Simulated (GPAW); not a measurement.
## MgS (Fm-3m): how ε∞ follows the gap

The empty bands of MgS (Fm-3m) are shifted up rigidly by Δ, and ε∞ is computed for each shift.

It takes space group Fm-3m (No. 225, cubic). Conventional cell: a = 5.203 Å, b = 5.203 Å, c = 5.203 Å, α = 90.00°, β = 90.00°, γ = 90.00°. S on site b has 6 Mg at 2.60 Å as nearest neighbours. Mg on site a is surrounded by 6 S at 2.60 Å.

Method: GPAW 26.7.0, PBE, RPA, k-mesh 12×12×12, local fields up to 50 eV, Lorentzian half width 0.15 eV.

Launch of the response step: `OMP_NUM_THREADS=1 python df.py`. The series took 1.8 min in all, its band step included, on 1 thread of Arm Neoverse V1 (shared host).

```
Δ (eV)     ε∞
  0.00  5.021
  0.40  4.812
  0.80  4.625
  1.20      ?
  1.60  4.306
  2.00  4.168
```

With one effective transition at E₀ and fixed dipole strength, ε∞ − 1 = A/(E₀ + Δ), so 1/(ε∞ − 1) is linear in Δ.

Working, on the rows shown:

| x = Δ (eV) | y = 1/(ε∞ − 1) |
| --- | --- |
| 0 | 0.248694 |
| 0.4 | 0.262329 |
| 0.8 | 0.275862 |
| 1.6 | 0.30248 |
| 2 | 0.315657 |

Means: x̄ = 0.96, ȳ = 0.281. Σ(x − x̄)(y − ȳ) = 0.09208, Σ(x − x̄)² = 2.752. Slope = 0.09208 / 2.752 = 0.03346; intercept = ȳ − slope · x̄ = 0.24888. Turned back into ε∞, the line misses the rows shown by at most 0.0031.

**Question.** Fill in the last column of the withheld row.

**Answer.** At x = 1.2 the line gives y = 0.28903, that is 4.460. The run gave 4.457, so the interpolation is off by 0.0028, 0.3 % of the range in the table.

Refitted with all rows, the slope is 0.03348 and the intercept 0.24891. These give E₀ = intercept/slope = 7.4 eV, far above the least direct gap of 3.72 eV: most of the screening comes from transitions well over the edge. Over the first step ε∞ falls by 10 % per eV. Excitons are left out; PBE gaps are as a rule too small. The values come from a sum over the points of one k-mesh and carry its error, which grows as the direct gap shrinks. The local-field cutoff holds few shells of reciprocal vectors for this small cell, so ε∞ can read a few per cent high.

[Logs are printed without paths, hosts, clocks, repeated set-up lines and the standing remarks that a program may print on its own settings, such as how far it seeks lower states.]
